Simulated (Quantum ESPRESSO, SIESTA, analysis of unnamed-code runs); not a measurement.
# ZrO2 (P2_1/c):N_O, a ladder of methods on one cell (SIESTA), part 2 of 3

Question: at which Fermi levels does N_O in ZrO2 (P2_1/c) change its charge, and how much of the answer depends on the k-points? The model is a cell of 96 host atoms with 1 O taken out and 1 N put in.

SIESTA 5.4.2; SIESTA numerical-orbital DFT, PBEsol, DZP basis, PseudoDojo 0.4.1 potentials converted to PSML; charged supercells in a uniform background, point-charge correction with alignment at far sites.

So far. Step 2 (Band edges): The gap at this level is 3.29 eV.

## (3) Relaxing each charge state

Level of this step: SIESTA numerical-orbital DFT, PBEsol, DZP basis, PseudoDojo 0.4.1 potentials converted to PSML; relaxation of all atoms of a defect supercell (SIESTA).

Each state starts from the atoms near the defect displaced at random, so that no symmetry of the ideal site is imposed. An odd electron count needs spin polarisation, and the total moment is held fixed to keep the state apart from its neighbours in spin. Charge 0 is shown in full.

Contents of defect.fdf:

```
SystemName                      Zr32NO63
SystemLabel                     defect
NumberOfSpecies                 3
NumberOfAtoms                   96
%block ChemicalSpeciesLabel
  1   40 Zr
  2    8 O
  3    7 N
%endblock ChemicalSpeciesLabel
LatticeConstant                 1.0 Ang
%block LatticeVectors
    10.318322000    -0.000002000     0.001048000
    -0.000002000    10.502016000     0.000004000
    -1.748416000     0.000004000    10.455782000
%endblock LatticeVectors
AtomicCoordinatesFormat         Fractional
%block AtomicCoordinatesAndAtomicSpecies
     0.359246011     0.483056633     0.393750921  1
     0.361051068     0.271246601     0.145079109  1
     0.143049258     0.230528519     0.357491054  1
[... 4 atom lines left out ...]
     0.219483384     0.378156615     0.242732056  2
     0.276198149     0.120988724     0.258659377  2
     0.225297907     0.374973280     0.489435922  2
     0.467355833     0.328384050     0.332714437  2
[... 1 atom line left out ...]
     0.365746916     0.479769030     0.894879434  1
     0.359361979     0.273766005     0.648466934  1
[... 4 atom lines left out ...]
     0.277356574     0.133240518     0.510704700  2
     0.218915329     0.379471173     0.740743084  2
     0.276716246     0.118306942     0.754877250  2
[... 1 atom line left out ...]
     0.461073080     0.330743761     0.829458115  2
     0.465208479     0.425997354     0.585304758  3
[... 2 atom lines left out ...]
     0.138948738     0.728753494     0.354920891  1
[... 1 atom line left out ...]
     0.037384481     0.577407367     0.417273095  2
[... 3 atom lines left out ...]
     0.278293423     0.621726972     0.254792580  2
[... 1 atom line left out ...]
     0.462615289     0.827407194     0.332726798  2
[... 2 atom lines left out ...]
     0.356241085     0.770359947     0.643918658  1
[... 1 atom line left out ...]
     0.134970115     0.523070083     0.602185944  1
[... 2 atom lines left out ...]
     0.271702405     0.629612538     0.509744356  2
[... 1 atom line left out ...]
     0.276921427     0.618588487     0.754761737  2
[... 1 atom line left out ...]
     0.462615289     0.827407194     0.832726798  2
[... 1 atom line left out ...]
     0.861050683     0.478754474     0.395079460  1
[... 1 atom line left out ...]
     0.643651053     0.230132607     0.355675127  1
[... 1 atom line left out ...]
     0.535242372     0.074934181     0.413463337  2
[... 2 atom lines left out ...]
     0.723801480     0.379011561     0.241340718  2
[... 1 atom line left out ...]
     0.726789407     0.373521759     0.494598631  2
[... 2 atom lines left out ...]
     0.861050683     0.478754474     0.895079460  1
     0.859898664     0.275088771     0.647450371  1
     0.638814080     0.224197446     0.856262105  1
     0.638948493     0.021246764     0.604920827  1
[... 1 atom line left out ...]
     0.536532639     0.175171276     0.663256427  2
     0.776198255     0.129011565     0.508659422  2
     0.724168941     0.379380690     0.736710566  2
     0.776198149     0.120988724     0.758659377  2
     0.723801471     0.370988721     0.991340674  2
[... 4 atom lines left out ...]
     0.638948738     0.728753494     0.354920891  1
[... 1 atom line left out ...]
     0.541653858     0.578103204     0.420187686  2
[... 9 atom lines left out ...]
     0.638605022     0.724121740     0.853825344  1
     0.639922475     0.525431242     0.607123313  1
     0.541088558     0.579730038     0.919942478  2
     0.539614439     0.674936659     0.664127439  2
     0.776478747     0.624353993     0.509644343  2
[... 1 atom line left out ...]
     0.775613648     0.616332810     0.759375694  2
[... 2 atom lines left out ...]
     0.962615115     0.922593109     0.582726810  2
%endblock AtomicCoordinatesAndAtomicSpecies
%block kgrid.MonkhorstPack
    1   0   0  0.25
    0   1   0  0.25
    0   0   1  0.25
%endblock kgrid.MonkhorstPack
XC.Functional                   GGA
XC.Authors                      PBEsol
PAO.BasisSize                   DZP
PAO.EnergyShift                 0.005 Ry
Mesh.Cutoff                     300 Ry
Spin                            polarized
%block DM.InitSpin
     1   0.200
    10   0.200
    14   0.200
    24   0.200
    88   0.200
%endblock DM.InitSpin
Spin.Fix                        true
Spin.Total                      1.0
OccupationFunction              FD
ElectronicTemperature           0.01 eV
MaxSCFIterations                150
SCF.MustConverge                true
SCF.Mixer.Method                Pulay
SCF.Mixer.Weight                0.1
SCF.Mixer.History               10
SCF.DM.Tolerance                3.0e-4
SCF.H.Tolerance                 3.0e-3 eV
WriteForces                     true
Charge.Mulliken                 end
SaveRho                         true
SaveElectrostaticPotential      true
Charge.Hirshfeld                end
Charge.Voronoi                  end
MD.TypeOfRun                    Broyden
MD.Steps                        90
MD.MaxForceTol                  0.04 eV/Ang
MD.MaxDispl                     0.15 Ang
WriteCoorStep                   true
AtomCoorFormatOut               Fractional
```

Started as:

```bash
> OMP_NUM_THREADS=1 siesta defect.fdf > defect.out
```

The log of the run:

```text
Version         : 5.4.2

                           ***********************
                           *  WELCOME TO SIESTA  *
                           ***********************

[...]
reinit: Reading from file defect.fdf

reinit: -----------------------------------------------------------------------
reinit: System Name: Zr32NO63
reinit: -----------------------------------------------------------------------
reinit: System Label: defect
reinit: -----------------------------------------------------------------------

[...]
initatom: Reading input for the pseudopotentials and atomic orbitals ----------
Species number:   1 Atomic number:   40 Label: Zr
Species number:   2 Atomic number:    8 Label: O
Species number:   3 Atomic number:    7 Label: N

[... pseudopotential checks and orbital generation ...]

prinput: Basis input

PAO.BasisType split

%block ChemicalSpeciesLabel
    1   40 Zr                      # Species index, atomic number, species label
    2    8 O                       # Species index, atomic number, species label
    3    7 N                       # Species index, atomic number, species label
%endblock ChemicalSpeciesLabel

%block PAO.Basis                 # Define Basis set
# WARNING: This information might be incomplete!
Zr                    5                    # Species label, number of l-shells
 n=4   0   1                         # n, l, Nzeta
   3.360
   1.000
 n=5   0   2                         # n, l, Nzeta
   8.496      6.198
   1.000      1.000
 n=4   1   1                         # n, l, Nzeta
   3.882
   1.000
 n=5   1   1                         # n, l, Nzeta
   8.496
   1.000
 n=4   2   2                         # n, l, Nzeta
   6.844      4.603
   1.000      1.000
O                     2                    # Species label, number of l-shells
 n=2   0   2                         # n, l, Nzeta
   3.812      2.360
   1.000      1.000
 n=2   1   2 P   1                   # n, l, Nzeta, Polarization, NzetaPol
   4.715      2.899
   1.000      1.000
N                     2                    # Species label, number of l-shells
 n=2   0   2                         # n, l, Nzeta
   4.265      2.697
   1.000      1.000
 n=2   1   2 P   1                   # n, l, Nzeta, Polarization, NzetaPol
[...]
%endblock PAO.Basis

prinput: ----------------------------------------------------------------------

coor:   Atomic-coordinates input format  =     Fractional

[...]
siesta: System type = bulk

initatomlists: Number of atoms, orbitals, and projectors:     96  1440  1403

[... echo of the settings ...]

siesta: k-grid: Number of k-points = 1
siesta: k-points from Monkhorst-Pack grid
siesta: k-cutoff (effective) =     5.159 Ang
siesta: k-point supercell and displacements
siesta: k-grid:     1     0     0      0.250
siesta: k-grid:     0     1     0      0.250
siesta: k-grid:     0     0     1      0.250

diag: Algorithm                                     = D&C
diag: Absolute tolerance                            =  0.100E-15
diag: Orthogonalization factor                      =  0.100E-05

superc: Internal auxiliary supercell:     3 x     3 x     3  =      27
superc: Number of atoms, orbitals, and projectors:   2592  38880  37881

                     ====================================
                        Begin Broyden opt. move =      0
                     ====================================

[...]
superc: Internal auxiliary supercell:     3 x     3 x     3  =      27
superc: Number of atoms, orbitals, and projectors:   2592  38880  37881

outcell: Unit cell vectors (Ang):
       10.318322   -0.000002    0.001048
       -0.000002   10.502016    0.000004
       -1.748416    0.000004   10.455782

outcell: Cell vector modules (Ang)   :   10.318322   10.502016   10.600959
outcell: Cell angles (23,13,12) (deg):     90.0000     99.4873     90.0000
outcell: Cell volume (Ang**3)        :   1133.0411
[...]
Initializing Density Matrix...

[...]
DM filled with atomic data (user-defined):

InitMesh: MESH = 108 x 120 x 120 = 1555200
InitMesh: Mesh cutoff (required, used) =   300.000   311.239 Ry

[...]
iscf     Eharris(eV)        E_KS(eV)     FreeEng(eV)     dDmax     Ef_up Ef_dn(eV) dHmax(eV)
   scf:    1   -72013.032162   -72558.746825   -72558.746825  0.877198 -9.070552 -9.318689 11.013225
[...]
scf:    2   -72736.553897   -72652.990731   -72652.990731  0.036196 -8.483196 -8.641211  7.640669
[...]
scf:    3   -72759.784782   -72751.322538   -72751.322538  0.100832 -7.039876 -7.053153  2.014638
[...]
scf:    4   -72753.509413   -72753.184336   -72753.184336  0.010931 -7.242011 -7.204876  0.798943
[...]
scf:    5   -72752.415878   -72753.009007   -72753.009007  0.017855 -7.384784 -7.239643  0.820628
[...]
scf:    6   -72754.048132   -72753.624752   -72753.624752  0.011700 -7.417188 -7.185661  0.351643
[...]
scf:    7   -72753.767735   -72753.720036   -72753.720036  0.005796 -7.158841 -7.157883  0.191084
[...]
scf:    8   -72753.609228   -72753.684893   -72753.684893  0.003676 -7.325769 -7.094405  0.190511
[...]
scf:    9   -72753.740689   -72753.716759   -72753.716759  0.001518 -7.298733 -7.067488  0.107668
[...]
scf:    1   -72754.452301   -72754.389292   -72754.389292  0.017236 -7.370899 -7.139052  0.025531
[...]
scf:    2   -72754.382054   -72754.387177   -72754.387177  0.001107 -7.374548 -7.142681  0.108305
[...]
scf:    3   -72754.389947   -72754.389505   -72754.389505  0.000851 -7.371499 -7.139650  0.007035
[...]
scf:    4   -72754.389534   -72754.389522   -72754.389522  0.000194 -7.371612 -7.139759  0.002820
     spin moment: {S} , |S| = {        0.0        0.0    1.00000 }     1.00000

SCF Convergence by DM+H criterion
[...]
SCF cycle converged after 4 iterations

[...]
siesta: E_KS(eV) =           -72754.3895

siesta: Atomic forces (eV/Ang):
     1    0.002923   -0.005359    0.007720
     2   -0.006475   -0.006562    0.005223
     3   -0.005677    0.002235    0.002008
     4   -0.003363   -0.000861   -0.000594
     5    0.006517   -0.007688   -0.006629
     6    0.004712    0.009673   -0.000287
     7    0.000660   -0.001405   -0.003047
     8   -0.005136   -0.004645    0.003840
     9   -0.008110   -0.004179    0.000446
    10    0.002680   -0.000335    0.010632
[...]
92    0.003588   -0.001203   -0.009021
    93    0.000385    0.001369    0.000482
    94    0.000758    0.004027   -0.002981
    95   -0.000728    0.004631   -0.005238
    96   -0.009101    0.010144   -0.001555
   Tot   -0.004170   -0.014093    0.012636
   Max    0.033738
   Res    0.007198    sqrt( Sum f_i^2 / 3N )
   Max    0.033738    constrained

Stress tensor Voigt[x,y,z,yz,xz,xy] (kbar):       -2.28       -2.34        0.60        0.48       -0.54       -2.14
[...]
outcoor: Relaxed atomic coordinates (fractional):
    0.36269419    0.47908829    0.39416488   1       1  Zr
    0.36104803    0.27106117    0.14484597   1       2  Zr
    0.13873559    0.22908549    0.35467922   1       3  Zr
    0.13880296    0.02128776    0.10495741   1       4  Zr
    0.03739454    0.07706998    0.41676763   2       5  O
    0.03739968    0.17303717    0.16672527   2       6  O
    0.27624461    0.12912157    0.00897997   2       7  O
    0.22429689    0.37900318    0.24109893   2       8  O
    0.27650988    0.12130882    0.25860145   2       9  O
    0.22104450    0.37084062    0.49091210   2      10  O
    0.46341072    0.32681886    0.33498894   2      11  O
    0.46197988    0.42385685    0.08423398   2      12  O
    0.36134956    0.47847693    0.89497808   1      13  Zr
    0.35690902    0.26936867    0.64534449   1      14  Zr
    0.13873126    0.22859214    0.85567999   1      15  Zr
    0.13862347    0.02070992    0.60481497   1      16  Zr
    0.03729857    0.07699654    0.91712248   2      17  O
    0.03791741    0.17322473    0.66701157   2      18  O
[...]
0.46479322    0.42376128    0.58709682   3      24  N
    0.36111476    0.97892563    0.39472801   1      25  Zr
    0.36101806    0.77128398    0.14490529   1      26  Zr
[...]
0.63872645    0.52142656    0.10506808   1      76  Zr
[...]
0.86048792    0.97912843    0.89494586   1      85  Zr
    0.86190023    0.77232538    0.64517577   1      86  Zr
    0.63905111    0.72864235    0.85512234   1      87  Zr
    0.64428486    0.52373997    0.60470141   1      88  Zr
[...]
0.72332834    0.87921425    0.74128917   2      92  O
    0.77788184    0.62275940    0.75932205   2      93  O
    0.72360595    0.87086624    0.99123915   2      94  O
    0.96295899    0.82786602    0.83314269   2      95  O
    0.96232085    0.92373864    0.58287454   2      96  O

[...]
siesta: Final energy (eV):
siesta:  Band Struct. =  -17053.935519
siesta:       Kinetic =   31684.905867
siesta:       Hartree =   13074.175237
[...]
siesta:         Exch. =  -14647.685746
siesta:         Corr. =   -1206.033387
[...]
siesta:   Exch.-corr. =  -15853.719133
siesta:  Ion-electron =  -59574.899220
siesta:       Ion-ion =  -42084.852273
[...]
siesta:         Total =  -72754.389522
siesta:      Fermi_up =      -7.371612
siesta:      Fermi_dn =      -7.139759

siesta: Stress tensor (static) (eV/Ang**3):
siesta:    -0.001423   -0.001336   -0.000340
siesta:    -0.001337   -0.001461    0.000298
siesta:    -0.000340    0.000297    0.000377

siesta: Cell volume =       1133.041059 Ang**3

siesta: Pressure (static):
siesta:                Solid            Molecule  Units
siesta:           0.00000910          0.00000936  Ry/Bohr**3
siesta:           0.00083551          0.00085963  eV/Ang**3
siesta:           1.33863523          1.37727393  kBar

[...]
mulliken: Qtot =      384.000

[...]
mulliken: Qtot =      383.000

Mulliken Atomic Populations:
Atom #   charge [q] valence [e]      Sz [e]  Species
     1     1.489062   10.510938   -0.010584  Zr
     2     1.521227   10.478773    0.002443  Zr
     3     1.519871   10.480129   -0.000386  Zr
     4     1.522522   10.477478   -0.000043  Zr
     5    -0.706094    6.706094    0.000282  O
     6    -0.706482    6.706482    0.000897  O
     7    -0.814898    6.814898    0.001173  O
     8    -0.815754    6.815754    0.001506  O
     9    -0.815630    6.815630   -0.000042  O
    10    -0.805531    6.805531    0.010785  O
    11    -0.696517    6.696517    0.038685  O
    12    -0.706108    6.706108    0.000793  O
    13     1.520138   10.479862   -0.001563  Zr
    14     1.456837   10.543163   -0.007705  Zr
    15     1.522023   10.477977   -0.000101  Zr
    16     1.520732   10.479268   -0.000057  Zr
    17    -0.706111    6.706111    0.000967  O
    18    -0.706648    6.706648    0.000143  O
[...]
24    -0.581566    5.581566    0.778135  N
    25     1.523839   10.476161   -0.000136  Zr
    26     1.522587   10.477413   -0.000173  Zr
[...]
76     1.519448   10.480552   -0.000241  Zr
[...]
85     1.522274   10.477726   -0.000045  Zr
    86     1.517404   10.482596   -0.000175  Zr
    87     1.523193   10.476807    0.001308  Zr
    88     1.450373   10.549627   -0.014632  Zr
[...]
92    -0.814567    6.814567    0.001480  O
    93    -0.817644    6.817644    0.000781  O
    94    -0.815593    6.815593    0.000378  O
    95    -0.706482    6.706482    0.000400  O
    96    -0.706938    6.706938    0.000060  O
 Total    -0.000000                1.000000

[...]
Job completed
```

The steps and moves of this run count from the displaced start.

Relaxation path:

```
step  energy less that of the first step (eV)  largest force (eV/Å)
   0                                   0.0000                1.4943
   1                                  -0.4023                0.7443
   2                                  -0.5356                0.4267
   3                                  -0.5979                0.2371
   4                                  -0.6239                0.2118
   5                                  -0.6390                0.1826
   6                                  -0.6465                0.1565
   7                                  -0.6526                0.1252
   8                                  -0.6565                0.1012
   9                                  -0.6599                0.0737
  10                                  -0.6624                0.0500
```

The atoms that moved most (Å):

```
atom      dx      dy      dz  length
 O23  -0.028  -0.077   0.078   0.113
 O91   0.040   0.081  -0.032   0.096
 O93   0.024   0.068  -0.001   0.071
Zr63  -0.006   0.066  -0.020   0.069
 O43   0.063  -0.017  -0.010   0.066
 O10  -0.046  -0.043   0.015   0.065
 O19  -0.016  -0.055  -0.028   0.064
Zr14  -0.020  -0.046  -0.033   0.060
```

Neighbours of N24 at the end:

```
atom  distance (Å)
Zr88         2.110
Zr14         2.116
 Zr1         2.218
 O10         2.613
 O77         2.653
 O66         2.782
 O90         2.794
 O11         2.858
 O23         2.859
 O43         2.914
```

Energies on the run's own zero. States near gap, by row:

| spin | k | band | energy (eV) | filled by count |
| --- | --- | --- | --- | --- |
| up | 0 | 380 | -8.107 | 1 |
| up | 0 | 381 | -8.03 | 1 |
| up | 0 | 382 | -7.925 | 1 |
| up | 0 | 383 | -7.868 | 1 |
| up | 0 | 384 | -7.711 | 1 |
| up | 0 | 385 | -4.357 | 0 |
| up | 0 | 386 | -4.262 | 0 |
| up | 0 | 387 | -4.055 | 0 |
| up | 0 | 388 | -4.038 | 0 |
| down | 0 | 379 | -8.108 | 1 |
| down | 0 | 380 | -8.004 | 1 |
| down | 0 | 381 | -7.934 | 1 |
| down | 0 | 382 | -7.863 | 1 |
| down | 0 | 383 | -7.442 | 1 |
| down | 0 | 384 | -6.727 | 0 |
| down | 0 | 385 | -4.353 | 0 |
| down | 0 | 386 | -4.255 | 0 |
| down | 0 | 387 | -4.051 | 0 |

[end of part 2 of 3]

[Logs are printed without paths, hosts, clocks, repeated set-up lines and the standing remarks that a program may print on its own settings, such as how far it seeks lower states.]

[Hosts, paths, dates, database ids (printed as entryN), source tags and the programs' standing remarks are cut or masked in the printed files.]

[For some hosts the program warned that the k-mesh of the response run may be too coarse for force constants and the static dielectric constant; such warnings are not shown here.]

[Charge tables in the logs are Mulliken or Hirshfeld populations, whose sizes and signs can differ; where basis functions stand at a vacancy, SIESTA counts their charge against the missing atom's valence.]

[In relaxation paths of CP2K, step 0 can be the structure after the first move, since the trajectory file begins there, and the last row can be the final structure solved once more.]

[This study's Quantum ESPRESSO runs used version 7.5.]
